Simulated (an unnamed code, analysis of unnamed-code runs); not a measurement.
# Migration in LiPF6 (R-3): Li_i by the interstitialcy path, charge +1, part 2 of 2

Wanted: path and barrier of a jump of Li in LiPF6 (R-3) at charge +1. The case: Li_i by the interstitialcy path, in a cell of 64 host atoms with 1 Li put in.

unnamed code; plane-wave PAW DFT, r2SCAN; nudged elastic band between two relaxed defect structures at fixed charge in a uniform background.

So far, barrier forward (eV): step 4 (nudged elastic band, charge +1, r2SCAN) 0.455; step 6 (barrier from single points, PBEsol) 0.416.

### Step 7. Single point at the top of the path, r2SCAN

A single point at the top of the band gives the levels near the gap and the populations there.

This step: plane-wave PAW DFT, r2SCAN; single point of a defect supercell on a structure of the r2SCAN path.

File qp1.top.probe/input.yaml:

```yaml
crystal:
  lattice:
    - [4.84217186, 2.79562926, 8.42567687]
    - [-4.84217186, 2.79562926, 8.42567687]
    - [0.0, -5.59125843, 8.42567691]
  atoms:
    - { symbol: Li, position: [0.250494, 0.24947022, 0.24984241] }
    - { symbol: P, position: [-0.00472519, -7.868e-05, -0.0044106] }
    - { symbol: F, position: [0.34219484, 0.44108639, 0.10215253] }
[... 7 atom lines left out ...]
    - { symbol: F, position: [0.34182195, 0.44700342, 0.59897245] }
[... 5 atom lines left out ...]
    - { symbol: Li, position: [0.13443663, 0.95721587, 0.21608169] }
[... 2 atom lines left out ...]
    - { symbol: F, position: [0.45405926, 0.61560973, 0.33562747] }
    - { symbol: F, position: [0.10672485, 0.83922777, 0.45090577] }
[... 1 atom line left out ...]
    - { symbol: F, position: [0.3948071, 0.65693166, 0.05421345] }
    - { symbol: F, position: [0.151038, 0.56371505, 0.39567249] }
[... 1 atom line left out ...]
    - { symbol: P, position: [-0.00858371, 0.5001965, 0.50545043] }
[... 10 atom lines left out ...]
    - { symbol: F, position: [0.6126059, 0.34198867, 0.43935909] }
    - { symbol: F, position: [0.55648843, 0.39007694, 0.16236826] }
[... 19 atom lines left out ...]
    - { symbol: P, position: [0.50554834, 0.50051238, 0.50339833] }
[... 6 atom lines left out ...]
    - { symbol: Li, position: [0.37019982, 0.52969599, 0.2911864] }
total_charge: 1
basis:
  ecutwfc: 500
  xc_grid: 2
hamiltonian:
  xc: r2scan
kpoints:
  mp_grid: { grid: [1, 1, 1], shift: [0.25, 0.25, 0.25] }
scf:
  occupations: { method: fixed }
  max_iter: 100
output:
  forces: true
  eigenvalues: true
  eigenstates: { localisation: true }
  populations: true
  write_density: true
  write_potential: true
  volumetric_format: npy
  elf: true
checkpoint:
  write: "../qp1.top.probe.run"
  compress: false
  write_wavefunctions: false
  write_every: 100000
```

The run is started by

```bash
> dft run input.yaml --threads 8 --pin off --max-ram 14131MiB --backend cpu --events-out ev --progress --plain --runs-dir out
```

Wall time 12 s (8 threads of Arm Neoverse V2, shared host); peak memory 1.8 GiB.

This step gave:

- free energy: -46844.4626 eV

From eigenstates.tsv, first k-point; energies on the run's zero. The participation number counts the atoms that a state is spread over, of 65; bands count from 0.

```tsv
spin	band	energy (eV)	occupation	participation	largest share on	share
both	195	-0.233	2.00	20.3	F54	0.07
both	196	-0.214	2.00	18.1	F55	0.09
both	197	-0.184	2.00	9.1	F53	0.16
both	198	-0.178	2.00	10.7	F60	0.16
both	199	-0.166	2.00	16.4	F27	0.10
both	200	-0.151	2.00	19.1	F32	0.10
both	201	9.071	0.00	58.9	P10	0.04
both	202	9.980	0.00	24.7	P10	0.11
both	203	10.242	0.00	36.2	P58	0.08
both	204	10.395	0.00	31.6	P42	0.08
both	205	10.470	0.00	24.4	P26	0.11
```

Under r2SCAN at one point at (¼, ¼, ¼), the highest filled state is spread over 19 of 65 atoms, and the lowest empty one, 9.22 eV above it, is spread over 59 of 65 atoms.

Löwdin populations of the atoms near the centre, and their excess over far atoms of the same element, which can also hold differences between inequivalent host sites (the log counts sites from 0):

```tsv
atom	distance from the centre (Å)	electrons	excess
Li65	0.56	2.202	-0.025
F24	1.55	7.493	0.024
F20	1.63	7.481	0.012
F23	2.18	7.466	-0.003
F11	2.40	7.472	0.003
F38	2.47	7.501	0.032
P58	2.78	2.477	0.005
F21	2.81	7.467	-0.002
```

Valence density in the ac plane at fractional y = 0.575, through the centre, with atoms of F and Li within 0.45 Å of it. It is the smooth field of the valence electrons, not physical close to the nuclei.

Ten steps, logarithmic in the rise over the least value, from '_' (0 e/Å³) to '@' (11 e/Å³), each cell a mean:
```
----==++==::______..::----------======::______..::--==--
--==**##%%**::____..--==++==--==++##%%**::____..--++++++
++--++%%@@%%++::__..--**####++--++%%@@%%++::__..==##%%##
**----++%%%%**--..__::**%%@@##==--++%%%%**--..__--**@@@@
**==::::==++==::..__..--**%%##==::::==++==::..__..--**##
==--..__........______..::==++--..__....::..______..::==
....______________________........____________________..
__________________..::::..__________________....::::..__
______________....::--==--::______________....::====--..
..__________......::--++++==::____________....::==++++--
::..__________..::::--==++++--..__________....::--++++==
--::::::..______..::::--======--::::..______....::--====
--==++++==::______..::--==----====++++--..____..----==--
--==**%%%%**::____..::==++++====++%%@@##==..__::==++**==
==--++%%@@%%++::__..::++####++--==##@@@@**::__::==##%%##
**----++%%%%++::..::::==##%%##==::==**##**--....--**@@%%
**--....--==--::--++++--++####++::..::----::..__..--**##
--::..____........++**==::--==--..____......________::--
..________________..--::..__....________________________
__________________..::::..____________________..::::..__
________________..::--==--::________________..::--==--::
..____________....::==++++--..____________....::==++++==
--..__________....::--++++++--..__________....::--++++++
--::::..________....::--====--::::..________....::--====
```
Columns run along a (10.1 Å), rows up along c (10.1 Å). Atoms in or near the plane, at fractional coordinates: F at (0.45, 0.34), F at (0.15, 0.40), F at (0.45, 0.83), F at (0.16, 0.89), F at (0.93, 0.34), F at (0.67, 0.40), F at (0.94, 0.84), F at (0.67, 0.89), Li at (0.37, 0.29).

ELF in the ac plane at fractional y = 0.575, through the centre, with atoms of F and Li within 0.45 Å of it. It is the smooth field of the valence electrons, not physical close to the nuclei.

Ten even steps from '0' (0.00) to '9' (0.82), each cell a mean:
```
2468851000123333688510001343
3589995101478635899950026887
6368799402798973787984038989
8427999611698884279996116988
9712799610279997227996102799
9830144200015898401442000147
3420000000100245300000001001
0000000002541000000000035310
0000002102686200000011037751
0000003421488620000033115884
2000002442269840000012213797
2134200121136742243100001366
2589851000124324789620012442
3698995001368844888971037887
6378798301699983587895038989
8327999300289896159997116988
9612798317528998304886102799
8720133105932688500231000147
3310000000110134300000001001
0000000002321000000000035410
0000001103675200000011036862
1000003311588510000023115886
3000001321279730000012212798
4112200111147841121000101378
```
Columns run along a (10.1 Å), rows up along c (10.1 Å). Atoms in or near the plane, at fractional coordinates: F at (0.45, 0.34), F at (0.15, 0.40), F at (0.45, 0.83), F at (0.16, 0.89), F at (0.93, 0.34), F at (0.67, 0.40), F at (0.94, 0.84), F at (0.67, 0.89), Li at (0.37, 0.29).

Electrostatic potential energy in the ac plane at fractional y = 0.575, through the centre, with atoms of F and Li within 0.45 Å of it. With pseudopotentials it is smooth inside the atoms' cores, unlike the true potential.

Values in eV, 13 rows by 16 columns, each cell a mean:
```
-22  -9 -10   7   9   7  -4 -29 -24  -9 -10   7   9   7  -4 -26
 -9  -7 -34 -19   8   8 -13 -32 -12  -8 -34 -19   8   8 -16 -33
 -6   7   3  -1   8   8   4 -19 -11   7   3  -2   7   8   5 -16
  9  10  10  10   9   9   9   9   9   9  10  10   9   9   9   9
 10  10  10  10   9   7   3   7   9  10  10  10   9   6   3   7
  5   9  10  10   9   5  -7 -10   3   8  10  10   8   3 -10  -8
-14   0   5   9   9   6  -6 -32 -20  -1   3   9   9   5 -12 -33
-13 -21 -32  -5   7   6  -4 -23 -18 -14 -34 -11   9   7 -15 -25
 -6   3 -16 -13   1  -6  -4 -29 -17   4  -9 -14   7   8  -8 -32
  7   9   9   8   4 -13 -11   2   3   9   9   9   9   8   9   5
 10  10  10  10   8   4   1   5   8   9  10  10   9   8   8   9
  8  10  10  10   9   6  -4   1   7   9  10  10   9   6  -5   1
 -3   7  10  10   9   5  -9 -19  -2   7   9  10   9   5  -9 -21
```
Columns run along a (10.1 Å; values clipped at the 3rd and 97th percentile), rows up along c (10.1 Å). Atoms in or near the plane, at fractional coordinates: F at (0.45, 0.34), F at (0.15, 0.40), F at (0.45, 0.83), F at (0.16, 0.89), F at (0.93, 0.34), F at (0.67, 0.40), F at (0.94, 0.84), F at (0.67, 0.89), Li at (0.37, 0.29).

The distance between the highest filled and the lowest empty level goes from 9.25 eV at the start to 9.22 eV at the top.

### Step 8. Band with another choice: a cutoff far too low

This step: plane-wave PAW DFT, r2SCAN; nudged elastic band between two relaxed defect structures at fixed charge in a uniform background.

File qp1.try0/input.yaml:

```yaml
crystal:
  lattice:
    - [4.84217186, 2.79562926, 8.42567687]
    - [-4.84217186, 2.79562926, 8.42567687]
    - [0.0, -5.59125843, 8.42567691]
  atoms:
    - { symbol: Li, position: [0.24659328, 0.24576263, 0.24640679] }
    - { symbol: P, position: [-0.00052471, -0.00136303, -0.00071661] }
    - { symbol: F, position: [0.33783659, 0.44218626, 0.11044898] }
    - { symbol: F, position: [0.44302677, 0.10980877, 0.33764318] }
    - { symbol: F, position: [0.11064774, 0.33700902, 0.4428234] }
    - { symbol: F, position: [0.05557739, 0.39385812, 0.16401108] }
    - { symbol: F, position: [0.39469928, 0.16336245, 0.05539286] }
    - { symbol: F, position: [0.16420399, 0.05474218, 0.39451535] }
    - { symbol: Li, position: [0.24183937, 0.23861836, 0.77566911] }
    - { symbol: P, position: [0.00198512, -0.00165348, 0.50149434] }
    - { symbol: F, position: [0.3401257, 0.43763716, 0.60641223] }
    - { symbol: F, position: [0.44419101, 0.11033206, 0.83692331] }
    - { symbol: F, position: [0.10711318, 0.33633162, 0.94796702] }
    - { symbol: F, position: [0.0611667, 0.38780007, 0.66168015] }
    - { symbol: F, position: [0.39206269, 0.16789968, 0.55338017] }
    - { symbol: F, position: [0.16387184, 0.05211861, 0.89293316] }
    - { symbol: Li, position: [0.2394705, 0.77499538, 0.24165952] }
    - { symbol: P, position: [-0.00081172, 0.5008359, 0.00178811] }
    - { symbol: F, position: [0.33716971, 0.94731827, 0.10693228] }
    - { symbol: F, position: [0.43847843, 0.6057528, 0.33993398] }
    - { symbol: F, position: [0.11118286, 0.83626472, 0.44401047] }
    - { symbol: F, position: [0.05295757, 0.89228777, 0.16367876] }
    - { symbol: F, position: [0.38863205, 0.66103661, 0.06097436] }
    - { symbol: F, position: [0.1687282, 0.55274739, 0.39187319] }
    - { symbol: Li, position: [0.24405658, 0.75188203, 0.75392016] }
    - { symbol: P, position: [-0.00081378, 0.49702284, 0.50302931] }
    - { symbol: F, position: [0.34034921, 0.94488875, 0.60764511] }
    - { symbol: F, position: [0.44118017, 0.60980605, 0.8386501] }
    - { symbol: F, position: [0.10697085, 0.83516009, 0.94570734] }
    - { symbol: F, position: [0.05714792, 0.89023884, 0.66409205] }
    - { symbol: F, position: [0.38981475, 0.65905483, 0.55925188] }
    - { symbol: F, position: [0.16176194, 0.55645045, 0.89257658] }
    - { symbol: Li, position: [0.77586106, 0.24098178, 0.23928339] }
    - { symbol: P, position: [0.50167459, 0.00113874, -0.00099523] }
    - { symbol: F, position: [0.83710698, 0.44335037, 0.11098293] }
    - { symbol: F, position: [0.94816429, 0.10626732, 0.33698956] }
    - { symbol: F, position: [0.60660166, 0.33928025, 0.4382921] }
    - { symbol: F, position: [0.55356794, 0.3912264, 0.1685477] }
    - { symbol: F, position: [0.89312347, 0.163033, 0.05276634] }
    - { symbol: F, position: [0.66187604, 0.06033047, 0.38844485] }
    - { symbol: Li, position: [0.75411317, 0.24320714, 0.75253526] }
    - { symbol: P, position: [0.50322374, -0.00164691, 0.4976619] }
    - { symbol: F, position: [0.83884625, 0.44033474, 0.61045333] }
    - { symbol: F, position: [0.94589996, 0.10613415, 0.83580557] }
    - { symbol: F, position: [0.60784335, 0.33950553, 0.94553814] }
    - { symbol: F, position: [0.55944987, 0.38897638, 0.6597024] }
    - { symbol: F, position: [0.89276939, 0.16092251, 0.55710616] }
    - { symbol: F, position: [0.66427363, 0.05630039, 0.89089274] }
    - { symbol: Li, position: [0.75272165, 0.75327441, 0.24385632] }
    - { symbol: P, position: [0.49785658, 0.50238192, -0.00100188] }
    - { symbol: F, position: [0.83599765, 0.94506153, 0.10677815] }
    - { symbol: F, position: [0.94572095, 0.60700898, 0.34015505] }
    - { symbol: F, position: [0.61064924, 0.83800826, 0.44098057] }
    - { symbol: F, position: [0.55728991, 0.89192717, 0.16157821] }
    - { symbol: F, position: [0.89107624, 0.6634344, 0.0569511] }
    - { symbol: F, position: [0.65989268, 0.55861059, 0.38961586] }
    - { symbol: Li, position: [0.75240811, 0.75157547, 0.75222973] }
    - { symbol: P, position: [0.50114945, 0.50030487, 0.50095577] }
    - { symbol: F, position: [0.84018249, 0.94207474, 0.60686031] }
    - { symbol: F, position: [0.94291815, 0.60620164, 0.83998445] }
    - { symbol: F, position: [0.60703884, 0.83933371, 0.94273669] }
    - { symbol: F, position: [0.55885455, 0.89602082, 0.65845853] }
    - { symbol: F, position: [0.89684733, 0.65781467, 0.55866847] }
    - { symbol: F, position: [0.65864986, 0.55801694, 0.89667123] }
    - { symbol: Li, position: [0.39183299, 0.39100566, 0.39164179] }
total_charge: 1
basis:
  ecutwfc: 180
  xc_grid: 2
hamiltonian:
  xc: r2scan
kpoints:
  mp_grid: { grid: [1, 1, 1], shift: [0.25, 0.25, 0.25] }
scf:
  occupations: { method: fixed }
  max_iter: 100
output:
  forces: true
neb:
  images: 5
  f_tol: 0.03
  climbing: true
  initial_path: idpp
  max_iterations: 15
  order_check: false
  final_atoms:
    - { symbol: Li, position: [0.25452831, 0.25375612, 0.25355374] }
    - { symbol: P, position: [0.00017515, -0.00075065, -0.00082841] }
    - { symbol: F, position: [0.33711961, 0.44466585, 0.10545216] }
[... 7 atom lines left out ...]
    - { symbol: F, position: [0.33728909, 0.44722886, 0.60698162] }
[... 5 atom lines left out ...]
    - { symbol: Li, position: [0.10956555, 1.1085521, 0.10846877] }
[... 2 atom lines left out ...]
    - { symbol: F, position: [0.44815645, 0.60706917, 0.33625536] }
    - { symbol: F, position: [0.11239728, 0.83864391, 0.438858] }
[... 1 atom line left out ...]
    - { symbol: F, position: [0.39011457, 0.6631522, 0.05594454] }
    - { symbol: F, position: [0.16392988, 0.55217529, 0.39310465] }
[... 12 atom lines left out ...]
    - { symbol: F, position: [0.60802074, 0.33635296, 0.44711387] }
    - { symbol: F, position: [0.55321187, 0.39314423, 0.1628839] }
[... 11 atom lines left out ...]
    - { symbol: P, position: [0.49932608, 0.50108438, -0.00157373] }
[... 7 atom lines left out ...]
    - { symbol: P, position: [0.50167442, 0.50072895, 0.50063084] }
[... 6 atom lines left out ...]
    - { symbol: Li, position: [0.26170518, 0.72441162, 0.25816815] }
```

Elapsed: 5 min, on 8 threads; peak memory 1.9 GiB.

The run stopped before the relaxation met all its tests.

The program's message: “Error: NEB band did not converge after 15 iterations: max|band force component| = 3.25e-1 eV/Å (threshold 3.0e-2); [...]”

The fault put into the input: a cutoff far too low.

What was changed: a cutoff far too low.

Cause: the basis is far too small for these potentials. Fix: go back to the recommended cutoff.

### Step 9. Summary of results

```json
{"barrier forward": "0.45 eV", "barrier backward": "0.45 eV", "end less start": "0.00 eV", "hop length": "2.67 Å", "band iterations, as the log counts them": "14", "barrier from single points, PBEsol": "0.42 eV"}
```

**Reading.** The top of the band lies 0.45 eV above the start and 0.45 eV above the end. With an assumed prefactor of 1e13 per second it gives one hop a second along this one path at about 180 K; whether such hops link up through the crystal wasn't checked. At the top Li17 stands 1.78 Å from its nearest F, 0.15 Å closer than at the start. The move is shared: Li17 goes 2.67 Å and Li65, whose hop length is listed, 2.67 Å. Across functionals on this path (r2SCAN 0.455 and PBEsol 0.416 eV) the forward values spread by 0.038 eV. No image-charge correction is applied; it largely cancels along a path if the charge stays localised alike. Limits: one k-point off the zone centre stands for the whole zone.

[Logs are printed without paths, hosts, clocks, repeated set-up lines and the standing remarks that a program may print on its own settings, such as how far it seeks lower states.]

[Hosts, paths, dates, database ids (printed as entryN), source tags and the programs' standing remarks are cut or masked in the printed files.]
